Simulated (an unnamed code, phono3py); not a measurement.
# SrCl2 (Fm-3m): lattice thermal conductivity, part 3 of 6

Wanted: κ(T), lifetimes and mean free paths for SrCl2.

Measurements to reproduce:
- thermal conductivity 2.3 W/m/K near room temperature (given in “Predicting the lattice thermal conductivity of solids by solving the Boltzmann transport equation: AFLOW - AAPL an automated, accurate and efficient framework”, 2017, arXiv:1611.05481)

unnamed code; DFT r2SCAN, scalar-relativistic, plane waves, PAW.

So far. Step 2 (Probe on a coarse mesh): The start is under 0.29 GPa at this level and looks like an insulator or semiconductor on this mesh. Step 4 (Relaxing to small residual forces and stress): The residual pressure is -0.0071 GPa, small enough for phonons. The relaxed cell has a = 6.995 Å (conventional setting).

**5. A first look at the harmonic spectrum**

Third-order constants cost many supercell runs, so a linear-response run first checks that the crystal is harmonically stable.

Input file input.yaml:

```yaml
crystal:
  lattice:
    - [0.0, 3.4974590183, 3.4974590183]
    - [3.4974590183, 0.0, 3.4974590183]
    - [3.4974590183, 3.4974590183, 0.0]
  atoms:
    - { symbol: Sr, position: [0.0, 0.0, 0.0] }
    - { symbol: Cl, position: [0.25, 0.25, 0.25] }
    - { symbol: Cl, position: [0.75, 0.75, 0.75] }
kpoints:
  mp_grid: { grid: [4, 4, 4] }
hamiltonian:
  xc: r2scan
scf:
  occupations: { method: fixed }
output:
  eigenvalues: true
phonons:
  method: dfpt
  dielectric: true
  rigid_motions: translations
  qmesh: [2, 2, 2]
  temperatures: { t_max: 1000, t_step: 50 }
  qpath:
    path:
      - [[0.0, 0.0, 0.0], [0.5, 0.0, 0.5], [0.625, 0.25, 0.625]]
      - [[0.375, 0.375, 0.75], [0.0, 0.0, 0.0], [0.5, 0.5, 0.5], [0.5, 0.25, 0.75], [0.5, 0.0, 0.5]]
    npoints: 10
```

Run with:

```sh
> dft run input.yaml --threads 4 --pin off --max-ram 16384MiB --backend cpu --events-out ev --progress --plain --runs-dir out
```

Numbers of over 12 decimals in the logs are rounded to 6 here.

What it wrote:

```text
Warning: phonons: the dynamical matrix that this run interpolates holds no multipole term above the dipole-dipole one, and a site of this crystal is no centre of inversion, so its interpolated transverse optical and acoustic branches and sound speeds can stay off near Gamma, and the density of states and the thermodynamics with them. What a run solves at a wave vector of phonons.qpoints, Gamma apart, where the deck admits one, is free of this, and under fd what a larger phonons.supercell samples
[...]
Crystal: 3 atoms, lattice volume = 85.563 Å³
Basis set: ecut = 500 eV, 2109 PW (Γ), exchange–correlation on 240×240×240 points (216 copies of the dense FFT grid, shifted against one another)
Bands: 16, of which v1, the nominal top of the filled ones, is band 12 counted from 1 (11 counted from 0)
Symmetry: 48 space group operations
k-points: 18 of 64 (irreducible under 4 space group operations, time reversal used)
[...]
SCF iter   1: F=—  HF=-5730.670606 eV  |F-HF|=—  |Δ(HF+E_count)|=         —  Δρ=3.98e-3  dr2=7.85e-3  dr2_τ=7.55e-3  ethr=1.77e-3  ⟨swp⟩=6.7  Hψ=1746  notcnv=0  defer=25
[...]
SCF iter   8: F=-5730.715881 eV  HF=-5730.715881 eV  |F-HF|=3.64e-12  |Δ(HF+E_count)|=  2.00e-10  Δρ=6.20e-8  dr2=2.40e-12  dr2_τ=1.73e-13  ethr=1.00e-12  ⟨swp⟩=11.6  Hψ=2357  notcnv=0
SCF 1 converged in 8 iterations: F = -5730.715881 eV  dr2 = 2.40e-12
[...]
NSCF: frozen V_eff on 1 k-points
DFPT response loops at Γ: preconditioner auto → none (the input reference at scf.mixing.eps_inf says where Resta's filter doesn't serve); β = 0.50; Broyden in place of MSR1
── the response to a field inside a basis, on 4×4×4 k-points: an SCF that follows is theirs, and a resumed run solves both again ──
Bands: 13, of which v1, the nominal top of the filled ones, is band 12 counted from 1 (11 counted from 0)
k-points: 10 of 64 (irreducible under 12 space group operations)
[...]
Eigensolver: Dense (10 Hₖ)
SCF iter   1: F=—  HF=-5730.709129 eV  |F-HF|=—  |Δ(HF+E_count)|=         —  Δρ=7.25e-5  dr2=1.03e-6  dr2_τ=2.54e-6  ethr=1.00e-1
[...]
SCF iter   3: F=-5730.709132 eV  HF=-5730.709132 eV  |F-HF|=9.08e-9  |Δ(HF+E_count)|=   1.93e-7  Δρ=5.44e-6  dr2=3.09e-8  dr2_τ=6.17e-9  ethr=1.03e-9
SCF 1 converged in 3 iterations: F = -5730.709132 eV  dr2 = 3.09e-8
[...]
DFPT response loops at q = (0, 0, -0.5) (fractional): preconditioner auto → Resta (q_TF=auto, 2.207 Å⁻¹)  ε∞=3.2 (no band partly filled); β = 1.00, the filter's whole step (`scf.mixing.beta` (0.50) is not read by the response loops at its default; to damp them type it under 1.00, their step now; it binds the ground state too); Broyden in place of MSR1
[...]
SCF converged after 8 iterations
Free energy (F): -5730.715881 eV
[...]
Internal energy: -5730.715881 eV  (E = F + TS)
E sigma→0 (E₀):  -5730.715881 eV
Fermi energy:    2.651745 eV
[...]
--- Band table (eV; the first three rows and the last of 18) ---
  k-point 0: bands = [... 8 lower, 0.5333, 2.3092, 2.3092, 2.3092, 8.5899, 9.3517, 9.3517, 12.1860]
  k-point 1: bands = [... 8 lower, 0.8920, 1.7490, 2.0091, 2.0091, 9.6417, 9.7284, 9.7284, 11.1064]
  k-point 2: bands = [... 8 lower, 1.1842, 1.3239, 1.5976, 1.5976, 9.9587, 9.9587, 10.8482, 10.9129]
  k-point 17: bands = [... 8 lower, 1.4379, 1.4379, 2.3561, 2.5464, 9.3386, 10.2768, 10.5933, 10.5933]
--- Phonons (Γ-DFPT): 2 representative perturbations + reference, on 18 of 64 k-points (Σ response iterations 12) ---
  k mesh reduced under 4 symmetry operations, with k and −k counted as one. Each operation leaves every solved perturbation unchanged. A smaller set is not considered because the functional reads the kinetic-energy density
  ASR residual: 9.805e-5 → 0.000e0 eV/Å²; symmetrization residual: 4.740e-6 eV/Å²
  ASR residual per site (eV/Å²): 9.80e-5 5.30e-5 5.30e-5
  Γ frequencies (cm⁻¹): 0.00 0.00 0.00 139.43 139.43 139.43 183.11 183.11 183.11
  ε∞ (high-frequency dielectric tensor):
        2.766425    -0.000000     0.000000
       -0.000000     2.766425    -0.000000
        0.000000    -0.000000     2.766425
  ε⁰ (static dielectric tensor: ions relaxed, cell fixed):
        7.332584    -0.000000     0.000000
       -0.000000     7.332584     0.000000
        0.000000     0.000000     7.332584
  ε⁰ − ε∞ (ionic part):
        4.566159    -0.000000    -0.000000
       -0.000000     4.566159     0.000000
       -0.000000     0.000000     4.566159
  softest optical mode at Γ: 139.43 cm⁻¹; the repairs (sum rule, projections) moved no ω² at Γ by more than (0.86 cm⁻¹)²
  Born effective charges Z* (e; rows j = field, columns β = displacement):
    site 0:
         2.45956    0.00000    0.00000
        -0.00000    2.45956   -0.00000
        -0.00000   -0.00000    2.45956
    site 1:
        -1.22978   -0.00000    0.00000
         0.00000   -1.22978    0.00000
         0.00000   -0.00000   -1.22978
    site 2:
        -1.22978   -0.00000   -0.00000
         0.00000   -1.22978   -0.00000
         0.00000    0.00000   -1.22978
  Z* charge neutrality: 3.375e-3 e pre-enforcement
  solved inside a basis spanned on kpoints, on 4×4×4 k-points, its susceptibility summed on 8×8×8: ε∞ is read to err by 6.7e-3, Z* by 1.2e-2 e (field_mesh: kpoints solves on kpoints); Z* is corrected for what the basis lacks
  optical modes at Γ without the LO–TO term, one row a degenerate level:
      ω (cm⁻¹)  modes    IR ((D/Å)²/amu)
        139.43      3            10.6840
        183.11      3             0.0000
  optical modes at Γ + LO–TO along q̂ = [1.0000, 0.0000, 0.0000]:
      ω (cm⁻¹)  modes    IR ((D/Å)²/amu)
        139.43      2             7.1226
        183.11      3             0.0000
        227.00      1             3.5613
  optical modes at Γ + LO–TO along q̂ = [0.0000, 1.0000, 0.0000]:
      ω (cm⁻¹)  modes    IR ((D/Å)²/amu)
        139.43      2             7.1226
        183.11      3             0.0000
        227.00      1             3.5613
  optical modes at Γ + LO–TO along q̂ = [0.0000, 0.0000, 1.0000]:
      ω (cm⁻¹)  modes    IR ((D/Å)²/amu)
        139.43      2             7.1226
        183.11      3             0.0000
        227.00      1             3.5613
--- Phonons (arbitrary-q DFPT): 3 irreducible q on the 2×2×2 mesh ---
  q = [0.0000, 0.0000, 0.0000] (star 1, of the zone-centre solve; hermiticity 3.28e-6, symmetrization 3.17e-11): -0.00 0.00 0.00 139.43 139.43 139.43 183.11 183.11 183.11
  q = [0.0000, 0.0000, -0.5000] (star 4, 2 solved perturbations on 24 of 64 k-point pairs; hermiticity 1.09e-6, symmetrization 3.66e-13): 68.18 68.18 129.62 157.82 157.82 159.12 159.12 168.93 177.31
  q = [0.0000, -0.5000, -0.5000] (star 3, 4 solved perturbations in 62 linear systems a pass and spin channel, the states on 18 of 64 k-point pairs; hermiticity 4.47e-6, symmetrization 1.71e-13): 72.37 81.76 81.76 99.70 99.70 151.41 190.83 190.83 210.64
  sum rule: each row above includes the acoustic sum rule's correction from the zone centre's row sums; it moved no ω² by more than (0.64 cm⁻¹)²
  mesh force constants: q→R imaginary residual 3.50e-17; ASR residual 9.805e-5 → 0.000e0 eV/Å²; symmetrization residual 3.109e-15 eV/Å²
  interpolated dispersion: 63 rows × 9 modes
  density of states and harmonic sums: on the 16×16×16 q-mesh, interpolated from the force constants of a 2×2×2 supercell (with the dipole–dipole term)
  largest difference from the sums on the solved wave vectors: F 7.76e-2 eV, S 1.10e-4 and C_V 3.22e-5 eV/K
  zero-point energy: 0.075339 eV/cell   skipped modes (ω ≤ 0): 3   left out of the sums: 8.14e-5 of the cell's modes: C_V's classical limit lies that fraction below 3 k_B per atom; for a crystal, a wire or a layer, F and S can be off by more, and a phonons.interpolated_qmesh denser along its periods is the remedy for the sampling
```

Wall time 90 s (4 threads of Arm Neoverse V1, shared host); peak memory 4.1 GiB.

This step gave:

| Property | Result |
| --- | --- |
| lowest frequency on the path | 0 cm⁻¹ |
| zero-point energy | 0.07534 eV/cell |
| point group | m-3m |
| highest frequency | 227 cm⁻¹ |
| Debye temperature from the second moment | 266 K |

LO-TO term included. The phonon branches at the labelled points (cm⁻¹):

| point | branch 1 | branch 2 | branch 3 | branch 4 | branch 5 | branch 6 | branch 7 | branch 8 | branch 9 |
| --- | --- | --- | --- | --- | --- | --- | --- | --- | --- |
| Γ | 0 | 0 | 0 | 139 | 139 | 183 | 183 | 183 | 227 |
| halfway | 48 | 48 | 103 | 124 | 124 | 142 | 189 | 189 | 221 |
| X | 72 | 82 | 82 | 100 | 100 | 151 | 191 | 191 | 211 |
| halfway | 76 | 82 | 89 | 104 | 105 | 147 | 189 | 189 | 209 |
| U | 81 | 83 | 104 | 115 | 115 | 138 | 184 | 186 | 205 |
| jump to K | 81 | 83 | 104 | 115 | 115 | 138 | 184 | 186 | 205 |
| halfway | 56 | 63 | 95 | 124 | 155 | 161 | 168 | 187 | 206 |
| Γ | 0 | 0 | 0 | 139 | 139 | 183 | 183 | 183 | 227 |
| halfway | 50 | 50 | 80 | 143 | 143 | 176 | 176 | 176 | 209 |
| L | 68 | 68 | 130 | 158 | 158 | 159 | 159 | 169 | 177 |
| halfway | 76 | 89 | 113 | 124 | 129 | 158 | 160 | 192 | 194 |
| W | 88 | 89 | 91 | 116 | 116 | 157 | 157 | 199 | 201 |
| halfway | 79 | 85 | 92 | 98 | 117 | 144 | 182 | 193 | 208 |
| X | 72 | 82 | 82 | 100 | 100 | 151 | 191 | 191 | 211 |

The phonon branches as a text plot (rows in cm⁻¹):

```
    222 |********                 *********
    213 |        *******         *         **                 ***
    203 |               *****  **            *           *****
    194 |       ********     **               *      ****  ******
    184 |*******       ********************    **  ***        *
    175 |  *               **    ****      ****  ***        **
    166 |   *                *****            ********     *
    156 |    **      *       ****               *** *******
    147 |         *** ***   ***  ****       ****   *       ******
    137 |****  *         ****     **********        *
    128 |    *****         *    **              ********    *
    118 |       *         ******               *     * ***** *
    109 |        ***   *****   *              *       **   *  *
     99 |      *    ******      *                       *   *****
     90 |    **   **   *   **                *        *********
     80 |           ***********  *          *       *****   *****
     71 |         ** **      ***                ******         **
     61 |   *   **              * **       * ***
     52 |      *                **        * *
     43 |  * **                  ****      *
     33 |   *                     ***    **
     24 | **                        **   *
     14 | *                          *  *
      5 |*                            **
         Γ           X  U|K            Γ         L        W     X
```

Tetrahedra on 16 16 16, mean over bins of 2 cm⁻¹. Phonon density of states against wavenumber; read off at these points:

wavenumber (cm⁻¹), phonon density of states (1/cm⁻¹/cell) and a bar:
```
      1.0      0.000 
      7.0      0.000 
     13.0      0.001 
     19.0      0.001 
     25.0      0.003 #
     31.0      0.005 #
     37.0      0.007 ##
     43.0      0.010 ###
     49.0      0.014 ####
     55.0      0.019 #####
     63.0      0.031 #########
     69.0      0.056 ###############
     75.0      0.067 ##################
     81.0      0.074 ####################
     87.0      0.052 ##############
     93.0      0.025 #######
     99.0      0.023 ######
    105.0      0.040 ###########
    111.0      0.064 ##################
    113.0      0.083 #######################
    117.0      0.057 ###############
    123.0      0.085 #######################
    127.0      0.094 ##########################
    129.0      0.063 #################
    135.0      0.057 ###############
    141.0      0.069 ###################
    147.0      0.052 ##############
    153.0      0.049 ##############
    159.0      0.032 #########
    165.0      0.058 ################
    173.0      0.044 ############
    179.0      0.054 ###############
    185.0      0.101 ############################
    189.0      0.110 ##############################
    191.0      0.099 ###########################
    197.0      0.055 ###############
    203.0      0.045 ############
    209.0      0.036 ##########
    215.0      0.016 ####
    221.0      0.009 ##
    227.0      0.000
```

Lowest modes at the softest wavevector of the mesh; phase exp(i q.(R + tau)). The modes at q = (0.000, 0.500, 0.000) (shares of kinetic energy by element, %):

| mode | frequency (cm⁻¹) | Sr % | Cl % |
| --- | --- | --- | --- |
| 1 | 68.2 | 82 | 18 |
| 2 | 68.2 | 82 | 18 |
| 3 | 129.6 | 88 | 12 |
| 4 | 157.8 | 0 | 100 |
| 5 | 157.8 | 0 | 100 |
| 6 | 159.1 | 18 | 82 |

Displacements in mode 1 (68.2 cm⁻¹), the largest set to 1, in the home cell:
```
Sr1 -0.39  0.61  1.00
Cl2 -0.21  0.32  0.53
Cl3  0.21 -0.32 -0.53
```

Displacements in mode 4 (157.8 cm⁻¹), the largest set to 1, in the home cell (x, y, z of the real part, then of the imaginary part):
```
Sr1  0.00  0.00  0.00  0.00  0.00  0.00
Cl2  0.44 -0.56 -1.00  0.11  0.11 -0.01
Cl3  0.44 -0.56 -1.00  0.11  0.11 -0.01
```

Born charge (rows field, columns displacement) (e), principal values of the symmetric part by kind of site:

| atom | atoms with these values | low | middle | high | mean |
| --- | --- | --- | --- | --- | --- |
| Sr1 | 1 | 2.46 | 2.46 | 2.46 | 2.46 |
| Cl2 | 2 | -1.23 | -1.23 | -1.23 | -1.23 |

In full for Cl2:

```
-1.23  0.00  0.00
 0.00 -1.23  0.00
 0.00  0.00 -1.23
```

ε∞:

```
2.77 0.00 0.00
0.00 2.77 0.00
0.00 0.00 2.77
```

Transverse modes. Infrared lines, with heights relative to the strongest:

| position (cm⁻¹) | label | IR intensity ((D/A)^2/amu), degenerate modes summed, relative |
| --- | --- | --- |
| 139 | T1u | 100 |
| 183 | T2g | 0.0 |

Harmonic. Thermo, by row:

| T (K) | F_vib (meV/atom) | S (J/mol-atom/K) | C_V (J/mol-atom/K) |
| --- | --- | --- | --- |
| 0 | 25.11 | 0 | 0 |
| 50 | 24.44 | 4.458 | 9.21 |
| 100 | 19.62 | 14.08 | 18.16 |
| 150 | 10.14 | 22.17 | 21.48 |
| 200 | -3.07 | 28.57 | 22.89 |
| 250 | -19.26 | 33.76 | 23.6 |
| 300 | -37.91 | 38.1 | 23.99 |
| 350 | -58.65 | 41.82 | 24.24 |
| 400 | -81.18 | 45.07 | 24.4 |
| 450 | -105.3 | 47.95 | 24.51 |
| 500 | -130.8 | 50.54 | 24.59 |
| 550 | -157.6 | 52.88 | 24.65 |
| 600 | -185.6 | 55.03 | 24.7 |
| 650 | -214.6 | 57.01 | 24.73 |
| 700 | -244.7 | 58.84 | 24.76 |
| 750 | -275.6 | 60.55 | 24.79 |
| 800 | -307.4 | 62.15 | 24.8 |
| 850 | -340 | 63.66 | 24.82 |
| 900 | -373.4 | 65.08 | 24.83 |
| 950 | -407.4 | 66.42 | 24.84 |
| 1000 | -442.2 | 67.69 | 24.85 |

No mode is imaginary beyond numerical noise at the solved wavevectors.

[end of part 3 of 6]

[Logs are printed without paths, hosts, clocks, repeated set-up lines and the standing remarks that a program may print on its own settings, such as how far it seeks lower states.]

[Hosts, paths, dates, database ids (printed as entryN), source tags and the programs' standing remarks are cut or masked in the printed files.]

[A step with changed settings may run another functional than the one named; its input shows which.]

[Pressures of single members of a volume series are the stress at the run's cutoff; with an incomplete basis they can lie off −dE/dV of the same runs, and they are not shown converged.]
